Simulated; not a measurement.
# The false plateau in GW convergence: Cs2AgBiBr6 (Fm-3m)

Wanted: the G0W0 gap of Cs2AgBiBr6 (Fm-3m) over a grid of bands and cutoffs.

Main program and level: unnamed code; G0W0 on PBE, plane waves, PAW; PAW set soft_1.

In doubt: one-shot GW on d or f shells is unsure, so the values of those runs are not to be relied on.

## Step 1: The starting structure

Symmetry: Fm-3m, No. 225, cubic system. The conventional cell has a = 11.488 Å, b = 11.488 Å, c = 11.488 Å, α = 90.00°, β = 90.00°, γ = 90.00°. Nearest to Cs lie 12 Br at 4.06 Å. Ag has 6 Br at 2.86 Å nearest. Nearest to Bi lie 6 Br at 2.88 Å. Br has 1 Ag at 2.86 Å and 1 Bi at 2.88 Å and 4 Cs at 4.06 Å nearest. Farther neighbours and most contacts between anions are not listed.

As a file:

```cif
data_structure
_symmetry_space_group_name_H-M 'P 1'
_symmetry_Int_Tables_number 1
_cell_length_a 8.1235
_cell_length_b 8.1235
_cell_length_c 8.1235
_cell_angle_alpha 60.000
_cell_angle_beta 60.000
_cell_angle_gamma 60.000
_cell_volume 379.06
loop_
_atom_site_label
_atom_site_type_symbol
_atom_site_fract_x
_atom_site_fract_y
_atom_site_fract_z
_atom_site_occupancy
Cs1 Cs 0.75000 0.75000 0.75000 1
Cs2 Cs 0.25000 0.25000 0.25000 1
Ag3 Ag 0.50000 0.50000 0.50000 1
Bi4 Bi 0.00000 0.00000 0.00000 1
Br5 Br 0.74919 0.25081 0.25081 1
Br6 Br 0.25081 0.25081 0.74919 1
Br7 Br 0.25081 0.74919 0.74919 1
Br8 Br 0.25081 0.74919 0.25081 1
Br9 Br 0.74919 0.25081 0.74919 1
Br10 Br 0.74919 0.74919 0.25081 1
```

The cell and positions are those that the Materials Project relaxed with its own functionals (PBE, PBE+U or r2SCAN), kept fixed. Spin-orbit coupling is left out unless a step names it.

## Step 2: 304 empty bands, screening to 50 eV

Now the one-shot GW correction: screening in the RPA, then the self-energy of the levels asked for. This step takes PAW set soft_1 files.

File input.yaml:

```yaml
crystal:
  lattice:
    - [0.0, 5.744148, 5.744148]
    - [5.744148, 0.0, 5.744148]
    - [5.744148, 5.744148, 0.0]
  atoms:
    - { symbol: Cs, position: [0.75, 0.75, 0.75] }
    - { symbol: Cs, position: [0.25, 0.25, 0.25] }
    - { symbol: Ag, position: [0.5, 0.5, 0.5] }
    - { symbol: Bi, position: [0.0, 0.0, 0.0] }
    - { symbol: Br, position: [0.749194, 0.250806, 0.250806] }
    - { symbol: Br, position: [0.250806, 0.250806, 0.749194] }
    - { symbol: Br, position: [0.250806, 0.749194, 0.749194] }
    - { symbol: Br, position: [0.250806, 0.749194, 0.250806] }
    - { symbol: Br, position: [0.749194, 0.250806, 0.749194] }
    - { symbol: Br, position: [0.749194, 0.749194, 0.250806] }
kpoints:
  mp_grid: { grid: [2, 2, 2] }
hamiltonian:
  xc: pbe
  pseudopotentials: { kind: paw, paw: { folder: soft_1 } }
scf:
  occupations: { method: fixed }
gw:
  n_empty_bands: 304
  ecut_chi: 50
  qp_bands: [v3, c3]
  qp_kpoints: band_edges
  screening: { model: contour_deformation }
```

Command:

```
> dft run input.yaml --threads 4 --pin off --max-ram 138240MiB --backend cuda --events-out ev --progress --plain --runs-dir out --devices 1 --max-vram 26GiB
```

Numbers of over 12 decimals in the logs are rounded to 6 here.

The program printed:

```text
GPUs: using 1 of 1 available (devices: 1).
Engine: dft, x86_64-unknown-linux-gnu
Pseudopotentials: kind: paw
Pseudopotential: Cs, paw, valence charge 9, recommended cutoff 420 eV (normal), soft_1/Cs.paw
Pseudopotential: Ag, paw, valence charge 19, recommended cutoff 420 eV (normal), soft_1/Ag.paw
Pseudopotential: Bi, paw, valence charge 15, recommended cutoff 420 eV (normal), soft_1/Bi.paw
Pseudopotential: Br, paw, valence charge 7, recommended cutoff 420 eV (normal), soft_1/Br.paw
Functional definition: PBE
  parameter kappa = 0.804
  parameter beta = 0.066725
  exchange = pbe_x(kappa = kappa, mu = beta*pi^2/3)
  correlation = pbe_c(beta = beta)
device memory: the entry about to start is reckoned to put 4.5 GiB on a device that reports 52.3 GiB free (of which the cap on the GPU budget leaves the run 26.0 GiB)
GPU FFT provider: cuFFT
GPU libraries: cuBLAS 13.8.2, cuFFT 12.4.0, cuSOLVER 12.3.4
Crystal: 10 atoms, lattice volume = 379.059 Å³
Basis set: ecut = 420 eV, 7391 PW (Γ)
Bands: 57, of which v1, the nominal top of the filled ones, is band 47 counted from 1 (46 counted from 0)
Symmetry: 48 space group operations
Space group: Fm-3m (ITA 225), of the structure as read, at distance tolerance 7.2e-5 Å
k-points: 3 of 8
Non-local potential: Cs, projectors of the file, l = 0: 3, l = 1: 2, l = 2: 2, l = 3: 2
Non-local potential: Ag, projectors of the file, l = 0: 3, l = 1: 2, l = 2: 2, l = 3: 1
Non-local potential: Bi, projectors of the file, l = 0: 2, l = 1: 2, l = 2: 2, l = 3: 1
Non-local potential: Br, projectors of the file, l = 0: 2, l = 1: 2, l = 2: 2
PAW form: soft (Blöchl's): semilocal exchange-correlation on the pseudo side does not see the compensation charge
PAW one-centre angular grid: Cs, 194 points (default); XC on 64 Gauss nodes
PAW one-centre angular grid: Ag, 590 points (default); XC on 64 Gauss nodes
PAW one-centre angular grid: Bi, 590 points (default); XC on 64 Gauss nodes
PAW one-centre angular grid: Br, 110 points (default); XC on 64 Gauss nodes
Initial density: superposition of atomic densities (chi_scale 0.1, normalization cell, long waves kept (reshape's long-wave potential 0.00 eV rms))
Initial wavefunctions: pseudopotential atomic-orbital guess
GPU buffer pool allocated for 216000 grid points (all kernels)
GPU transforms: local potential and band sums: pruned to the plane-wave sphere, on 54×60×60
Functional: x = pbe(κ = 0.804, μ = 0.219515), c = pbe(β = 0.066725)
SCF iter   1: F=—  HF=-48044.532297 eV  |F-HF|=—  |Δ(HF+E_count)|=         —  Δρ=2.81e-2  dr2=6.00e0  ethr=3.10e-3  ⟨swp⟩=5.0  Hψ=571  notcnv=0  defer=17
preconditioner: auto → Resta (q_TF=auto, 2.163 Å⁻¹)  ε∞=3.7  [insulator: Δε(μ)=1.520 eV  Ē_g=9.863 eV  n_scr=58 (ndim 8)  ℏωp=16.2 eV  f_vac=0.014  ε∞_Penn≈3.7]
SCF iter   2: F=—  HF=-48042.747902 eV  |F-HF|=—  |Δ(HF+E_count)|=    1.78e0  Δρ=1.16e-2  dr2=1.34e0  ethr=3.10e-3  ⟨swp⟩=3.0  Hψ=354  notcnv=0  defer=22
SCF iter   3: F=—  HF=-48042.238423 eV  |F-HF|=—  |Δ(HF+E_count)|=   5.09e-1  Δρ=5.17e-3  dr2=2.81e-1  ethr=1.42e-3  ⟨swp⟩=2.0  Hψ=285  notcnv=0  defer=23
SCF iter   4: F=—  HF=-48042.119058 eV  |F-HF|=—  |Δ(HF+E_count)|=   1.19e-1  Δρ=2.01e-3  dr2=3.12e-2  ethr=2.99e-4  ⟨swp⟩=3.0  Hψ=302  notcnv=0  defer=22
SCF iter   5: F=—  HF=-48042.114168 eV  |F-HF|=—  |Δ(HF+E_count)|=   4.89e-3  Δρ=7.24e-4  dr2=2.22e-3  ethr=3.32e-5  ⟨swp⟩=2.7  Hψ=306  notcnv=0  defer=22
SCF iter   6: F=—  HF=-48042.114570 eV  |F-HF|=—  |Δ(HF+E_count)|=   4.02e-4  Δρ=1.14e-4  dr2=6.96e-5  ethr=2.36e-6  ⟨swp⟩=2.0  Hψ=315  notcnv=0  defer=22
SCF iter   7: F=—  HF=-48042.114644 eV  |F-HF|=—  |Δ(HF+E_count)|=   7.46e-5  Δρ=5.09e-5  dr2=1.04e-5  ethr=7.41e-8  ⟨swp⟩=2.0  Hψ=287  notcnv=0  defer=22
SCF iter   8: F=—  HF=-48042.114647 eV  |F-HF|=—  |Δ(HF+E_count)|=   2.99e-6  Δρ=9.52e-6  dr2=4.82e-7  ethr=1.11e-8  ⟨swp⟩=2.0  Hψ=292  notcnv=0  defer=22
SCF iter   9: F=-48042.114648 eV  HF=-48042.114648 eV  |F-HF|=5.94e-9  |Δ(HF+E_count)|=   5.80e-7  Δρ=2.13e-6  dr2=2.33e-8  ethr=1.06e-10  ⟨swp⟩=17.3  Hψ=892  notcnv=0
SCF 1 converged in 9 iterations: F = -48042.114648 eV  dr2 = 2.33e-8
[...]
device memory: the entry about to start is reckoned to put 5.6 GiB (of the 5.7 GiB reckoned in all, the device holds 0.1 GiB already) on a device that reports 52.2 GiB free (of which the cap on the GPU budget leaves the run 25.9 GiB)
NSCF: frozen V_eff on 3 k-points
[...]
device memory: the entry about to start is reckoned to put 5.0 GiB on a device that reports 52.3 GiB free (of which the cap on the GPU budget leaves the run 26.0 GiB)
NSCF: frozen V_eff on 3 k-points
G₀W₀ screening: q 1/3
[... further progress lines ...]
device memory: the entry about to start is reckoned to put 1.4 GiB on a device that reports 52.2 GiB free (of which the cap on the GPU budget leaves the run 26.0 GiB)
NSCF: frozen V_eff on 1 k-points
device memory: the entry about to start is reckoned to put 1.4 GiB on a device that reports 52.2 GiB free (of which the cap on the GPU budget leaves the run 26.0 GiB)
NSCF: frozen V_eff on 1 k-points
SCF converged after 9 iterations
Free energy (F): -48042.114648 eV
Harris-Foulkes:  -48042.114648 eV  (|F-HF|=5.94e-9)
Internal energy: -48042.114648 eV  (E = F + TS)
E sigma→0 (E₀):  -48042.114648 eV
Fermi energy:    3.590328 eV
--- Per-component energies (eV) ---
  E_band       = -852.361267
  E_kinetic    = 1795.321902
  E_local      = -8058.077911  (includes V_loc(G=0)·N_el)
  E_nonlocal   = 797.273124
  E_hartree    = 3355.691507
  E_xc         = -1850.907399
  E_vxc        = -1259.749714  (∫ρ·V_xc dr)
  E_paw        = -38620.703669  (= ΣΔE_a)
  E_vpaw       = -838.499854  (= ΣTr[D̂ρ^β])
  E_aug_tail   = 0.000597  (compensation charges beyond the density's cutoff)
  E_ewald      = -5460.712800
  E_smearing   = -0.000000  (= −TS)
  E_closure    = 0.000000  (closes the sum)
  Σ components = -48042.114648   (vs F -48042.114648, Δ=0.00e0)
--- Band table (eV) ---
  k-point 0: bands = [... 43 lower, 2.6154, 2.6154, 3.0315, 3.0315, 5.9258, 5.9258, 5.9258, 7.2895, ... 6 higher]
  k-point 1: bands = [... 43 lower, 2.3447, 2.3487, 2.5426, 2.5426, 4.9033, 7.1273, 7.1273, 8.6309, ... 6 higher]
  k-point 2: bands = [... 43 lower, 2.2819, 2.6014, 3.0268, 3.5903, 6.3527, 6.3527, 6.6682, 7.8291, ... 6 higher]
--- G₀W₀: contour deformation, 7 samples at zero and on the imaginary axis and 1 off it, 8 q-points, 304 empty bands' worth ---
  eigenvalues of the whole cell's RPA ε∞ on this k-mesh (on a slab, of 1 + 4πα/V) = 5.5835, 5.5835, 5.5835; static W/v taken at q = 0 is 0.179099
  bands read: the sum over 351 bands ends inside a degenerate multiplet in 2 slots, whose members it reads at an even weight; the widest, k=0: bands 351 to 353 (counted from 1) at 1/3 each
  gw.qp_kpoints: band_edges: 3 of 3 stored k-points solved, in 1 pass; an edge of the gap read off the rows below is read off those points alone
    ik  band        ε_KS         Σx   Σc(E_QP)       V_xc       Z   E_QP_lin       E_QP  E_QP is
     0    45      2.6154   -19.7616     3.1600   -15.9032  0.7405     1.9023     1.9169  root
     0    46      3.0315   -26.1968     3.5657   -22.2084  0.7399     2.6043     2.6089  root
     0    47      3.0315   -26.1968     3.5657   -22.2084  0.7399     2.6043     2.6089  root
     0    48      5.9258    -9.4843    -3.1042   -13.2598  0.7727     6.6077     6.5970  root
     0    49      5.9258    -9.4843    -3.1042   -13.2598  0.7727     6.6077     6.5970  root
     0    50      5.9258    -9.4843    -3.1042   -13.2598  0.7727     6.6077     6.5970  root
     1    45      2.3487   -18.6836     2.2705   -16.0072  0.7493     1.9385     1.9428  root
     1    46      2.5426   -22.4643     3.4433   -18.4236  0.7341     1.9346     1.9453  root
     1    47      2.5426   -22.4643     3.4433   -18.4236  0.7341     1.9346     1.9453  root
     1    48      4.9033    -9.5760    -3.1264   -13.3582  0.7780     5.5677     5.5591  root
     1    49      7.1273   -12.3613    -3.0439   -16.2657  0.7256     7.9405     7.9878  root
     1    50      7.1273   -12.3613    -3.0439   -16.2657  0.7256     7.9405     7.9878  root
     2    45      2.6014   -19.7100     3.1533   -15.8566  0.7404     1.8865     1.9012  root
     2    46      3.0268   -26.2044     3.5704   -22.2097  0.7396     2.5978     2.6025  root
     2    47      3.5903   -24.2256     2.8087   -21.1345  0.7537     3.3062     3.3079  root
     2    48      6.3527   -10.3402    -3.1544   -14.2409  0.7629     7.1150     7.0989  root
     2    49      6.3527   -10.3402    -3.1544   -14.2409  0.7629     7.1150     7.0989  root
     2    50      6.6682   -10.8326    -3.2285   -14.8577  0.7546     7.4871     7.4648  root
```

It took 12 s on 1 × NVIDIA H100 80GB HBM3 (shared by 3 runs) with 4 threads of AMD EPYC 7R13 (Zen 3), shared host; peak memory 1.4 GiB.

Reading the cycles: dr2 is the Hartree energy of the density residual (eV), the measure of convergence; HF is the Harris–Foulkes estimate of the energy, which meets the free energy F at convergence.

Numbers from this step:

```yaml
bands_summed: 351
rpa_eps_infinity_on_this_mesh_eigenvalues: 5.583, 5.583, 5.583
plane_waves_in_the_screening_matrix: 307
q_points_in_the_mesh: 8
g0w0_gap_on_the_mesh: 2.251 eV
k_of_the_valence_top: 0, -0.5, -0.5
k_of_the_conduction_bottom: 0, 0, -0.5
starting_gap_on_the_mesh: 1.313 eV
z_at_the_valence_top: 0.7537
z_at_the_conduction_bottom: 0.7780
least_direct_g0w0_gap_on_the_computed_points: 3.614 eV
```

The gap on the mesh goes from 1.31 eV to 2.25 eV, a correction of +0.94 eV. Between the two edge states, bare exchange in place of the xc potential would open the gap by 6.87 eV, and correlation takes back 5.94 eV.

## Step 3: 1581 empty bands, screening to 50 eV

input.yaml: that of step 2 with these lines changed.

```diff
@@ -24,3 +24,3 @@
 gw:
-  n_empty_bands: 304
+  n_empty_bands: 1581
   ecut_chi: 50
```

The program printed:

```text
GPUs: using 1 of 1 available (devices: 1).
[...]
GPU FFT provider: cuFFT
GPU libraries: cuBLAS 13.8.2, cuFFT 12.4.0, cuSOLVER 12.3.4
Crystal: 10 atoms, lattice volume = 379.059 Å³
Basis set: ecut = 420 eV, 7391 PW (Γ)
Bands: 57, of which v1, the nominal top of the filled ones, is band 47 counted from 1 (46 counted from 0)
[... 1 set-up line as in the run before ...]
[...]
k-points: 3 of 8
[...]
2    45      2.6014   -19.7100     3.0100   -15.8566  0.7399     1.7359     1.7580  root
     2    46      3.0268   -26.2044     3.3455   -22.2097  0.7394     2.3659     2.3776  root
     2    47      3.5903   -24.2256     2.5758   -21.1345  0.7532     3.0689     3.0750  root
     2    48      6.3527   -10.3402    -3.3897   -14.2409  0.7623     6.8705     6.8635  root
     2    49      6.3527   -10.3402    -3.3897   -14.2409  0.7623     6.8705     6.8635  root
     2    50      6.6682   -10.8326    -3.4677   -14.8577  0.7539     7.2357     7.2256  root
[key lines of the parts left out:]
SCF converged after 9 iterations
Free energy (F): -48042.114648 eV
Fermi energy:    3.590328 eV
```

Run time: 17 s. Hardware: 1 × NVIDIA H100 80GB HBM3 (shared by 3 runs) with 4 threads; peak memory 2.6 GiB.

Numbers from this step:

```yaml
bands_summed: 1628
rpa_eps_infinity_on_this_mesh_eigenvalues: 5.589, 5.589, 5.589
plane_waves_in_the_screening_matrix: 307
g0w0_gap_on_the_mesh: 2.247 eV
k_of_the_valence_top: 0, -0.5, -0.5
k_of_the_conduction_bottom: 0, 0, -0.5
starting_gap_on_the_mesh: 1.313 eV
least_direct_g0w0_gap_on_the_computed_points: 3.550 eV
```

Against the run with 2×2×2 mesh, 304 empty bands, screening to 50 eV, PAW set soft_1 files, the gap moves by −0.004 eV.

## Step 4: 860 empty bands, screening to 100 eV

Bands and screening cutoff are moved together, since each hides the error of the other.

input.yaml: that of step 3 with these lines changed.

```diff
@@ -24,4 +24,4 @@
 gw:
-  n_empty_bands: 1581
-  ecut_chi: 50
+  n_empty_bands: 860
+  ecut_chi: 100
   qp_bands: [v3, c3]
```

The program printed:

```text
GPUs: using 1 of 1 available (devices: 1).
[...]
GPU FFT provider: cuFFT
GPU libraries: cuBLAS 13.8.2, cuFFT 12.4.0, cuSOLVER 12.3.4
Crystal: 10 atoms, lattice volume = 379.059 Å³
Basis set: ecut = 420 eV, 7391 PW (Γ)
Bands: 57, of which v1, the nominal top of the filled ones, is band 47 counted from 1 (46 counted from 0)
[... 1 set-up line as in the run before ...]
[...]
k-points: 3 of 8
[...]
1    46      2.5426   -22.4643     3.1445   -18.4236  0.7286     1.6218     1.6464  root
[...]
2    47      3.5903   -24.2256     2.4695   -21.1345  0.7469     2.9597     2.9687  root
     2    48      6.3527   -10.3402    -3.4719   -14.2409  0.7599     6.7861     6.7814  root
     2    49      6.3527   -10.3402    -3.4719   -14.2409  0.7599     6.7861     6.7814  root
     2    50      6.6682   -10.8326    -3.5625   -14.8577  0.7514     7.1374     7.1308  root
[key lines of the parts left out:]
SCF converged after 9 iterations
Free energy (F): -48042.114648 eV
Fermi energy:    3.590328 eV
```

Run time: 24 s. Hardware: 1 × NVIDIA H100 80GB HBM3 (shared by 3 runs) with 4 threads; peak memory 2 GiB; 37 s of CPU time.

The G0W0 gap on the mesh is 2.297 eV.

## Step 5: 304 empty bands, screening to 150 eV

input.yaml: that of step 4 with these lines changed.

```diff
@@ -24,4 +24,4 @@
 gw:
-  n_empty_bands: 860
-  ecut_chi: 100
+  n_empty_bands: 304
+  ecut_chi: 150
   qp_bands: [v3, c3]
```

The program printed:

```text
GPUs: using 1 of 1 available (devices: 1).
[...]
GPU FFT provider: cuFFT
GPU libraries: cuBLAS 13.8.2, cuFFT 12.4.0, cuSOLVER 12.3.4
Crystal: 10 atoms, lattice volume = 379.059 Å³
Basis set: ecut = 420 eV, 7391 PW (Γ)
Bands: 57, of which v1, the nominal top of the filled ones, is band 47 counted from 1 (46 counted from 0)
[... 1 set-up line as in the run before ...]
[...]
k-points: 3 of 8
[...]
1    46      2.5426   -22.4643     3.4449   -18.4236  0.7292     1.9365     1.9469  root
[...]
2    47      3.5903   -24.2256     2.8295   -21.1345  0.7473     3.3272     3.3287  root
     2    48      6.3527   -10.3402    -3.1554   -14.2409  0.7611     7.1137     7.0979  root
     2    49      6.3527   -10.3402    -3.1554   -14.2409  0.7611     7.1137     7.0979  root
     2    50      6.6682   -10.8326    -3.2382   -14.8577  0.7526     7.4763     7.4551  root
[key lines of the parts left out:]
SCF converged after 9 iterations
Free energy (F): -48042.114648 eV
Fermi energy:    3.590328 eV
```

Elapsed: 16 s, on 1 × NVIDIA H100 80GB HBM3 (shared by 3 runs) with 4 threads; peak memory 2.4 GiB; 23 s of CPU time.

The G0W0 gap on the mesh is 2.251 eV.

## Step 6: 1581 empty bands, screening to 150 eV

input.yaml: that of step 5 with these lines changed.

```diff
@@ -24,3 +24,3 @@
 gw:
-  n_empty_bands: 304
+  n_empty_bands: 1581
   ecut_chi: 150
```

The program printed:

```text
GPUs: using 1 of 1 available (devices: 1).
[...]
GPU FFT provider: cuFFT
GPU libraries: cuBLAS 13.8.2, cuFFT 12.4.0, cuSOLVER 12.3.4
Crystal: 10 atoms, lattice volume = 379.059 Å³
Basis set: ecut = 420 eV, 7391 PW (Γ)
Bands: 57, of which v1, the nominal top of the filled ones, is band 47 counted from 1 (46 counted from 0)
[... 1 set-up line as in the run before ...]
[...]
k-points: 3 of 8
[...]
2    45      2.6014   -19.7100     2.6709   -15.8566  0.7342     1.3717     1.4188  root
     2    46      3.0268   -26.2044     3.1322   -22.2097  0.7313     2.1426     2.1643  root
     2    47      3.5903   -24.2256     2.2932   -21.1345  0.7452     2.7769     2.7924  root
     2    48      6.3527   -10.3402    -3.6059   -14.2409  0.7591     6.6496     6.6474  root
     2    49      6.3527   -10.3402    -3.6059   -14.2409  0.7591     6.6496     6.6474  root
     2    50      6.6682   -10.8326    -3.7059   -14.8577  0.7505     6.9903     6.9874  root
[key lines of the parts left out:]
SCF converged after 9 iterations
Free energy (F): -48042.114648 eV
Fermi energy:    3.590328 eV
```

Run time: 48 s. Hardware: 1 × NVIDIA H100 80GB HBM3 (shared by 3 runs) with 4 threads; peak memory 3.1 GiB; 69 s of CPU time.

The G0W0 gap on the mesh is 2.360 eV.

## Step 7: The grid

Start PBE, 2×2×2 mesh. Times are wall times on 1 × NVIDIA H100 80GB HBM3 (shared by 3 runs) with 4 threads of AMD EPYC 7R13 (Zen 3), shared host, good to a factor of about two.

```csv
cutoff (eV),plane waves at q = 0,bands summed,gap (eV),Σc valence (eV),Σc conduction (eV),time
50,307,351,2.251,2.81,-3.13,12 s
50,307,1628,2.247,2.58,-3.36,17 s
100,869,907,2.297,2.47,-3.42,24 s
150,1591,351,2.251,2.83,-3.11,16 s
150,1591,1628,2.360,2.29,-3.53,48 s
```

## Step 8: Results

```yaml
351_bands_50_ev: 2.251 eV
1628_bands_50_ev: 2.247 eV
907_bands_100_ev: 2.297 eV
351_bands_150_ev: 2.251 eV
1628_bands_150_ev: 2.360 eV
estimated_limit_along_the_diagonal: 2.44 eV
mesh_and_start: 2×2×2, PBE
```

At 50 eV, going from 351 to 1628 bands moves the gap by −0.004 eV. At 150 eV, going from 351 to 1628 bands moves the gap by +0.11 eV. At 351 bands, raising the cutoff from 50 to 150 eV moves it by −0.0003 eV. At 1628 bands, raising the cutoff from 50 to 150 eV moves it by +0.11 eV. Along the diagonal, where both rise together, the two highest rungs point to 2.44 eV. Gaps are over the mesh's points; an edge off the mesh would be missed. A low cutoff hides what high bands add, so a band series at one cutoff can look settled before the gap is. The 2×2×2 mesh is coarse for this cell (its supercell is 16 Å along the shortest edge). The RPA ε∞ on it, from the PBE start, is 5.52; such meshes misread the long-range screening, most where the gap is narrow. Where an edge is built on 6p states of lead, bismuth or thallium, scalar-relativistic gaps usually stand too wide, by a few tenths to over one eV. A d shell, filled or nearly so, lies near the gap. One-shot GW converges very slowly in bands there, not always from below, and on a semilocal start the gap tends to come out low; starts rich in exact exchange can overshoot instead. The many-body steps are scalar-relativistic: spin-orbit coupling is not in them.

[Paths, hosts, dates, memory and timing lines, banners, echoed tables and standing remarks are left out of the program output.]

[Logs are printed without paths, hosts, clocks, repeated set-up lines and the standing remarks that a program may print on its own settings, such as how far it seeks lower states.]

[Runs of the session that timed out or met a known fault of the program may be left out.]

[Cells called generated may have been cut or substituted from an entry of the Crystallography Open Database or the Materials Project.]

[Hosts, paths, dates, database ids (printed as entryN), source tags and the programs' standing remarks are cut or masked in the printed files.]
